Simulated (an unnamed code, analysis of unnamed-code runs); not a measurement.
# MgO (Fm-3m): the host for defect calculations

Before any defect goes in: MgO (Fm-3m) at rest, and how it screens a charge.

Main program and level: unnamed code; plane-wave PAW DFT, PBEsol; relaxation of the host's cell and atoms, in the first sound run; inputs show where later runs differ.

The experiments to compare with:

For MgO, rock-salt (unstrained reference value), “Band gap bowing in NixMg1−xO” (2016, pmc:4977526) quotes earlier work: lattice constant a (cubic lattice constant, quoted from earlier experiment) 4.212 Å [literature experimental value used as input for Vegard's law in the calculations; sample …].

For MgO, rocksalt (wedged single crystal slab, 295 K), “Infrared Optical Properties of Ferropericlase (Mg1-xFexO): Experiment and Theory” (2007, arxiv:0704.2267) gives, by infrared reflectance, oscillator fit: ε∞ (high-frequency dielectric constant) 2.95 ± 0.1.

### Step 1. The structure

It takes space group Fm-3m (No. 225, cubic). The conventional cell has a = 4.214 Å, b = 4.214 Å, c = 4.214 Å, α = 90.00°, β = 90.00°, γ = 90.00°. Nearest to Mg lie 6 O at 2.11 Å. Nearest to O lie 6 Mg at 2.11 Å. Farther neighbours and most contacts between anions are not listed.

### Step 2. Host cell relaxation

Cell and atoms are relaxed together, until forces and stress fall under their thresholds.

The input, cell/input.yaml:

```yaml
crystal:
  lattice:
    - [0.0, 2.1072019, 2.1072019]
    - [2.1072019, 0.0, 2.1072019]
    - [2.1072019, 2.1072019, 0.0]
  atoms:
    - { symbol: Mg, position: [0.0, 0.0, 0.0] }
    - { symbol: O, position: [0.5, 0.5, 0.5] }
basis:
  ecutwfc: 420
  xc_grid: 2
hamiltonian:
  xc: pbesol
kpoints:
  mp_grid: { grid: [11, 11, 11] }
scf:
  occupations: { method: fixed }
  max_iter: 100
relax:
  f_tol: 0.005
  max_steps: 60
  cell: {}
output:
  forces: true
  stress: true
checkpoint:
  write: "../cell.run"
  compress: false
  write_wavefunctions: false
  write_every: 100000
```

Command:

```bash
$ dft run input.yaml --threads 12 --pin off --max-ram 56524MiB --backend cuda --events-out ev --progress --plain --runs-dir out
```

Numbers of over 12 decimals in the logs are rounded to 6 here.

What it wrote:

```text
Engine: dft, aarch64-unknown-linux-gnu
[...]
Pseudopotential: Mg, paw, valence charge 10, recommended cutoff 420 eV (normal), Mg.paw
Pseudopotential: O, paw, valence charge 6, recommended cutoff 420 eV (normal), O.paw
Functional definition: PBEsol
[...]
Crystal: 2 atoms, lattice volume = 18.713 Å³
Basis set: ecut = 420 eV, 339 PW (Γ), exchange–correlation on 40×40×40 points (8 copies of the dense FFT grid, shifted against one another)
Bands: 12, of which v1, the nominal top of the filled ones, is band 8 counted from 1 (7 counted from 0)
[...]
Space group: Fm-3m (ITA 225), of the structure as read, at distance tolerance 2.7e-5 Å
k-points: 56 of 1331
[...]
Functional: x = pbesol(κ = 0.804, μ = 0.123457), c = pbesol(β = 0.046)
SCF iter   1: F=—  HF=-2475.880888 eV  |F-HF|=—  |Δ(HF+E_count)|=         —  Δρ=1.46e-2  dr2=3.18e-2  ethr=1.77e-3  ⟨swp⟩=4.2  Hψ=3631  notcnv=0  defer=32
[...]
SCF 2 converged in 5 iterations: F = -2475.871349 eV  dr2 = 2.73e-12
relax step   2: F+E_penalty+E_count = -2475.87134928 eV  Δ(F+E_penalty+E_count) = -1.637e-10 eV  max|allowed force component| = 2.498e-30 eV/Å  Δτ_max = 0.0000 Å  P = -0.032 GPa  Ω = 18.713 Å³  stress [...]
basis re-selected at this cell: Δ(F+E_penalty+E_count) = -1.637e-10 eV, ΔP = +0.000 GPa vs the last step (what re-selecting the basis moved, of the pressure what is left beyond the Pulay correction th [...]
SCF converged after 5 iterations
Free energy (F): -2475.871349 eV
[...]
Fermi energy:    7.992896 eV
--- Per-component energies (eV) ---
[...]
--- Forces (eV/Å), atoms counted from 1 ---
[...]
--- Stress (GPa, compression-positive) ---
       -0.031529      -0.000000      -0.000000
       -0.000000      -0.031529       0.000000
        0.000000      -0.000000      -0.031529
  P = ⅓ Tr σ = -0.0315 GPa (-0.315 kbar)
--- Band table (eV; the first three rows and the last of 56) ---
[...]
--- Relaxed structure (1 steps of the walk, 1 accepted, 1 SCFs on fresh bases) ---
[...]
```

It took 1.5 s on 1 × NVIDIA GB200 with 12 threads of Arm Neoverse V2, shared host; peak memory 1.1 GiB; 2.3 s of CPU time.

Little changed from the start: no atom moved by 0.005 Å and no cell edge by 0.1 %.

This step gave:

| Quantity | Value |
| --- | --- |
| pressure | -0.03153 GPa |

### Step 3. Dielectric tensors of the host

The response to a uniform electric field gives the electronic dielectric tensor.

This step: plane-wave PAW DFPT, PBEsol; dielectric tensors, Born charges and zone-centre modes of the host (unnamed code).

The input, eps/input.yaml:

```yaml
crystal:
  lattice:
    - [0.0, 2.1072019, 2.1072019]
    - [2.1072019, 0.0, 2.1072019]
    - [2.1072019, 2.1072019, 0.0]
  atoms:
    - { symbol: Mg, position: [0.0, 0.0, 0.0] }
    - { symbol: O, position: [0.5, 0.5, 0.5] }
basis:
  ecutwfc: 420
hamiltonian:
  xc: pbesol
kpoints:
  mp_grid: { grid: [10, 10, 10] }
scf:
  occupations: { method: fixed }
  max_iter: 100
phonons:
  method: dfpt
  dielectric: true
  rigid_motions: translations
```

What it wrote:

```text
[...]
Crystal: 2 atoms, lattice volume = 18.713 Å³
Basis set: ecut = 420 eV, 339 PW (Γ), exchange–correlation on 40×40×40 points (8 copies of the dense FFT grid, shifted against one another)
Bands: 12, of which v1, the nominal top of the filled ones, is band 8 counted from 1 (7 counted from 0)
[...]
k-points: 102 of 1000 (irreducible under 8 space group operations, time reversal used)
[...]
SCF iter   1: F=—  HF=-2475.880851 eV  |F-HF|=—  |Δ(HF+E_count)|=         —  Δρ=1.46e-2  dr2=3.17e-2  ethr=1.77e-3  ⟨swp⟩=4.2  Hψ=6573  notcnv=0  defer=87
[...]
SCF iter   2: F=—  HF=-2475.873262 eV  |F-HF|=—  |Δ(HF+E_count)|=   7.59e-3  Δρ=6.97e-3  dr2=5.95e-3  ethr=1.98e-4  ⟨swp⟩=2.1  Hψ=2490  notcnv=0  defer=202
[...]
SCF iter   6: F=—  HF=-2475.871391 eV  |F-HF|=—  |Δ(HF+E_count)|=   1.94e-8  Δρ=2.66e-6  dr2=3.96e-10  ethr=2.20e-10  ⟨swp⟩=2.2  Hψ=1825  notcnv=0
SCF iter   7: F=-2475.871391 eV  HF=-2475.871391 eV  |F-HF|=2.09e-11  |Δ(HF+E_count)|=  3.39e-10  Δρ=4.92e-7  dr2=2.37e-11  ethr=1.00e-12  ⟨swp⟩=8.8  Hψ=8404  notcnv=0
SCF 1 converged in 7 iterations: F = -2475.871391 eV  dr2 = 2.37e-11
[...]
SCF converged after 7 iterations
Free energy (F): -2475.871391 eV
[...]
Fermi energy:    7.992915 eV
[...]
--- Band table (eV; the first three rows and the last of 102) ---
[...]
--- Phonons (Γ-DFPT): 2 representative perturbations + reference, on 102 of 1000 k-points (Σ response iterations 10) ---
  k mesh reduced under 8 symmetry operations, with k and −k counted as one. Each operation leaves every solved perturbation unchanged. A smaller set is not considered because the run solves the response to a homogeneous field
  ASR residual: 3.607e-4 → 0.000e0 eV/Å²; symmetrization residual: 1.476e-6 eV/Å²
  ASR residual per site (eV/Å²): 1.12e-4 3.61e-4
  Γ frequencies (cm⁻¹): 0.00 0.00 0.00 387.38 387.38 387.38
  ε∞ (high-frequency dielectric tensor):
        3.245502    -0.000000     0.000000
        0.000000     3.245502    -0.000000
        0.000000     0.000000     3.245502
  ε⁰ (static dielectric tensor: ions relaxed, cell fixed):
       10.368467    -0.000000     0.000000
       -0.000000    10.368467     0.000000
        0.000000     0.000000    10.368467
  ε⁰ − ε∞ (ionic part):
        7.122965    -0.000000     0.000000
       -0.000000     7.122965     0.000000
        0.000000     0.000000     7.122965
  softest optical mode at Γ: 387.38 cm⁻¹; the repairs (sum rule, projections) moved no ω² at Γ by more than (2.51 cm⁻¹)²
  Born effective charges Z* (e; rows j = field, columns β = displacement):
    site 0:
         1.98038   -0.00000    0.00000
         0.00000    1.98038    0.00000
         0.00000   -0.00000    1.98038
    site 1:
        -1.98038    0.00000   -0.00000
         0.00000   -1.98038   -0.00000
         0.00000    0.00000   -1.98038
  Z* charge neutrality: 6.732e-6 e pre-enforcement
  k-mesh period / interband length: 29.8 Å / 1.44 Å = 20.64 at k = (0.0000, 0.0000, 0.0000), direct gap 4.618 eV — 14 or more, which is no proof of convergence
  optical modes at Γ without the LO–TO term, one row a degenerate level:
      ω (cm⁻¹)  modes    IR ((D/Å)²/amu)
        387.38      3            28.1345
  optical modes at Γ + LO–TO along q̂ = [1.0000, 0.0000, 0.0000]:
      ω (cm⁻¹)  modes    IR ((D/Å)²/amu)
        387.38      2            18.7563
        692.39      1             9.3782
  optical modes at Γ + LO–TO along q̂ = [0.0000, 1.0000, 0.0000]:
      ω (cm⁻¹)  modes    IR ((D/Å)²/amu)
        387.38      2            18.7563
        692.39      1             9.3782
  optical modes at Γ + LO–TO along q̂ = [0.0000, 0.0000, 1.0000]:
      ω (cm⁻¹)  modes    IR ((D/Å)²/amu)
        387.38      2            18.7563
        692.39      1             9.3782
[...]
```

Wall time 3.6 s (1 × NVIDIA GB200 with 12 threads); peak memory 1.3 GiB; 10 s of CPU time.

In the SCF lines HF is the Harris–Foulkes energy and dr2 the Hartree energy of the density residual, in eV; the loop may stop once dr2 is under the threshold and the program's other checks hold. Hψ counts applications of the Hamiltonian.

Electronic dielectric tensor:

```
3.25 0.00 0.00
0.00 3.25 0.00
0.00 0.00 3.25
```

Static dielectric tensor:

```
10.37  0.00  0.00
 0.00 10.37  0.00
 0.00  0.00 10.37
```

The electronic dielectric tensor is isotropic, 3.25. The static dielectric tensor is isotropic, 10.37.

### Step 4. Primitive cell on a dense mesh

A dense mesh gives the host's converged energy, against which the supercell's sampling is tested.

This step: plane-wave PAW DFT, PBEsol; single point of the host's primitive cell on a dense mesh (unnamed code).

The input, dense/input.yaml:

```yaml
crystal:
  lattice:
    - [0.0, 2.1072019, 2.1072019]
    - [2.1072019, 0.0, 2.1072019]
    - [2.1072019, 2.1072019, 0.0]
  atoms:
    - { symbol: Mg, position: [0.0, 0.0, 0.0] }
    - { symbol: O, position: [0.5, 0.5, 0.5] }
basis:
  ecutwfc: 420
  xc_grid: 2
hamiltonian:
  xc: pbesol
kpoints:
  mp_grid: { grid: [11, 11, 11] }
scf:
  occupations: { method: fermi_dirac, width: 0.01 }
  max_iter: 80
```

What it wrote:

```text
[...]
Crystal: 2 atoms, lattice volume = 18.713 Å³
Basis set: ecut = 420 eV, 339 PW (Γ), exchange–correlation on 40×40×40 points (8 copies of the dense FFT grid, shifted against one another)
Bands: 12, of which v1, the nominal top of the filled ones, is band 8 counted from 1 (7 counted from 0)
[...]
k-points: 56 of 1331
[...]
SCF iter   1: F=—  HF=-2475.880128 eV  |F-HF|=—  |Δ(HF+E_count)|=         —  Δρ=1.45e-2  dr2=3.12e-2  ethr=1.77e-3  ⟨swp⟩=5.9  Hψ=3998  notcnv=0
[...]
SCF iter   2: F=—  HF=-2475.872093 eV  |F-HF|=—  |Δ(HF+E_count)|=   8.04e-3  Δρ=4.10e-3  dr2=3.07e-3  ethr=1.95e-4  ⟨swp⟩=2.1  Hψ=1334  notcnv=0
[...]
SCF iter   5: F=—  HF=-2475.871349 eV  |F-HF|=—  |Δ(HF+E_count)|=   1.06e-6  Δρ=4.02e-5  dr2=1.15e-7  ethr=6.46e-9  ⟨swp⟩=2.0  Hψ=903  notcnv=0
SCF iter   6: F=-2475.871349 eV  HF=-2475.871349 eV  |F-HF|=4.22e-10  |Δ(HF+E_count)|=   7.19e-8  Δρ=4.08e-6  dr2=1.61e-9  ethr=6.25e-10  ⟨swp⟩=2.1  Hψ=1348  notcnv=0
SCF 1 converged in 6 iterations: F = -2475.871349 eV  dr2 = 1.61e-9
[...]
SCF converged after 6 iterations
Free energy (F): -2475.871349 eV
[...]
Fermi energy:    10.307410 eV
[...]
```

It took 2.4 s on 1 × NVIDIA GB200 with 12 threads; peak memory 1 GiB.

### Step 5. Self-consistent run

This step: plane-wave PAW DFT, PBEsol; single point of the defect-free supercell, a test of its k-points (unnamed code).

System of this step: MgO (Fm-3m). The cell holds 216 atoms: 108 Mg and 108 O. Cell: a = 12.643 Å, b = 12.643 Å, c = 12.643 Å, α = 90.0°, β = 90.0°, γ = 90.0°.

The input, pristine.sampling/input.yaml:

```yaml
crystal:
  lattice:
    - [12.6432114, 0.0, 0.0]
    - [0.0, 12.6432114, 0.0]
    - [0.0, 0.0, 12.6432114]
  atoms:
    - { symbol: Mg, position: [0.0, 0.0, 0.0] }
    - { symbol: Mg, position: [0.0, 0.1666666667, 0.1666666667] }
    - { symbol: Mg, position: [0.1666666667, 0.0, 0.1666666667] }
    - { symbol: Mg, position: [0.1666666667, 0.1666666667, 0.0] }
    - { symbol: O, position: [0.0, 0.0, 0.1666666667] }
    - { symbol: O, position: [0.0, 0.1666666667, 0.0] }
    - { symbol: O, position: [0.1666666667, 0.0, 0.0] }
    - { symbol: O, position: [0.1666666667, 0.1666666667, 0.1666666667] }
    - { symbol: Mg, position: [0.0, 0.0, 0.3333333333] }
    - { symbol: Mg, position: [0.0, 0.1666666667, 0.5] }
    - { symbol: Mg, position: [0.1666666667, 0.0, 0.5] }
    - { symbol: Mg, position: [0.1666666667, 0.1666666667, 0.3333333333] }
    - { symbol: O, position: [0.0, 0.0, 0.5] }
    - { symbol: O, position: [0.0, 0.1666666667, 0.3333333333] }
    - { symbol: O, position: [0.1666666667, 0.0, 0.3333333333] }
    - { symbol: O, position: [0.1666666667, 0.1666666667, 0.5] }
    - { symbol: Mg, position: [0.0, 0.0, 0.6666666667] }
    - { symbol: Mg, position: [0.0, 0.1666666667, 0.8333333333] }
    - { symbol: Mg, position: [0.1666666667, 0.0, 0.8333333333] }
    - { symbol: Mg, position: [0.1666666667, 0.1666666667, 0.6666666667] }
    - { symbol: O, position: [0.0, 0.0, 0.8333333333] }
    - { symbol: O, position: [0.0, 0.1666666667, 0.6666666667] }
    - { symbol: O, position: [0.1666666667, 0.0, 0.6666666667] }
    - { symbol: O, position: [0.1666666667, 0.1666666667, 0.8333333333] }
    - { symbol: Mg, position: [0.0, 0.3333333333, 0.0] }
    - { symbol: Mg, position: [0.0, 0.5, 0.1666666667] }
    - { symbol: Mg, position: [0.1666666667, 0.3333333333, 0.1666666667] }
    - { symbol: Mg, position: [0.1666666667, 0.5, 0.0] }
    - { symbol: O, position: [0.0, 0.3333333333, 0.1666666667] }
    - { symbol: O, position: [0.0, 0.5, 0.0] }
[... 180 atom lines left out ...]
    - { symbol: Mg, position: [0.8333333333, 0.6666666667, 0.8333333333] }
    - { symbol: Mg, position: [0.8333333333, 0.8333333333, 0.6666666667] }
    - { symbol: O, position: [0.6666666667, 0.6666666667, 0.8333333333] }
    - { symbol: O, position: [0.6666666667, 0.8333333333, 0.6666666667] }
    - { symbol: O, position: [0.8333333333, 0.6666666667, 0.6666666667] }
    - { symbol: O, position: [0.8333333333, 0.8333333333, 0.8333333333] }
basis:
  ecutwfc: 420
  xc_grid: 2
hamiltonian:
  xc: pbesol
kpoints:
  mp_grid: { grid: [1, 1, 1] }
scf:
  occupations: { method: fermi_dirac, width: 0.01 }
  max_iter: 80
```

What it wrote:

```text
[...]
Crystal: 216 atoms, lattice volume = 2021.027 Å³
Basis set: ecut = 420 eV, 39607 PW (Γ), exchange–correlation on 180×180×180 points (8 copies of the dense FFT grid, shifted against one another)
Bands: 1080, of which v1, the nominal top of the filled ones, is band 864 counted from 1 (863 counted from 0)
[...]
k-points: 1
[...]
SCF iter   2: F=—  HF=-267394.167112 eV  |F-HF|=—  |Δ(HF+E_count)|=   9.09e-1  Δρ=4.70e-3  dr2=4.37e-1  ethr=1.95e-4  ⟨swp⟩=2.0  Hψ=1412  notcnv=0  defer=201
[...]
automatic band count: iteration 3 solves 1001 bands in place of 1080: the levels show a gap, and the empty bands left out lie too high to hold charge; the band table lists the bands solved (type scf.n [...]
[...]
SCF iter   6: F=—  HF=-267394.030680 eV  |F-HF|=—  |Δ(HF+E_count)|=   9.74e-6  Δρ=1.87e-5  dr2=4.91e-6  ethr=2.81e-9  ⟨swp⟩=2.0  Hψ=1303  notcnv=0  defer=130
SCF iter   7: F=-267394.030679 eV  HF=-267394.030679 eV  |F-HF|=1.09e-7  |Δ(HF+E_count)|=   1.05e-6  Δρ=3.35e-6  dr2=1.56e-7  ethr=5.79e-11  ⟨swp⟩=3.0  Hψ=2119  notcnv=0
SCF 1 converged in 7 iterations: F = -267394.030679 eV  dr2 = 1.56e-7
[...]
SCF converged after 7 iterations
Free energy (F): -267394.030679 eV
[...]
Fermi energy:    10.308339 eV
[...]
```

The job ended after 2 s (1 × NVIDIA GB200 with 12 threads; peak memory 1.3 GiB; 3.8 s of CPU time).

This step gave:

* energy over dense mesh: 3.47e-4 eV/atom

### Step 6. Outcome

| Quantity | Value |
| --- | --- |
| primitive cell vectors, lengths | 2.980, 2.980, 2.980 Å |
| electronic dielectric constant | 3.25 |
| static dielectric constant | 10.37 |
| gap on the k-mesh of the response run (PBEsol) | 4.62 eV |
| energy an atom at the zone centre alone less that on the dense mesh | 0.000 eV |

**Reading.** The k-mesh can miss the band edges, so this gap is an upper bound at this level. All at zero temperature.

Calculation against experiment:

| quantity | measured | PBEsol |
| --- | --- | --- |
| lattice constant a (Å) | 4.212 | 4.214 (+0.1 %) |
| ε∞ (mean of the tensor) | 2.95 | 3.25 (+10.0 %) |

Measured values from pmc:4977526 (2016) and arxiv:0704.2267 (2007).

How well it matches: The lattice constant a is off by +0.1 %: good agreement. The ε∞ is off by +10.0 %: fair agreement. The grades are ours: good and fair within 0.7 and 1.5 % for the lattice constant a and 7 and 18 % for the ε∞. Zero-point motion and thermal expansion are not in the computed lattice constants.

[Logs are printed without paths, hosts, clocks, repeated set-up lines and the standing remarks that a program may print on its own settings, such as how far it seeks lower states.]

[Hosts, paths, dates, database ids (printed as entryN), source tags and the programs' standing remarks are cut or masked in the printed files.]

[Runs of the host that timed out are not shown.]

[For some hosts the program warned that the k-mesh of the response run may be too coarse for force constants and the static dielectric constant; such warnings are not always shown.]
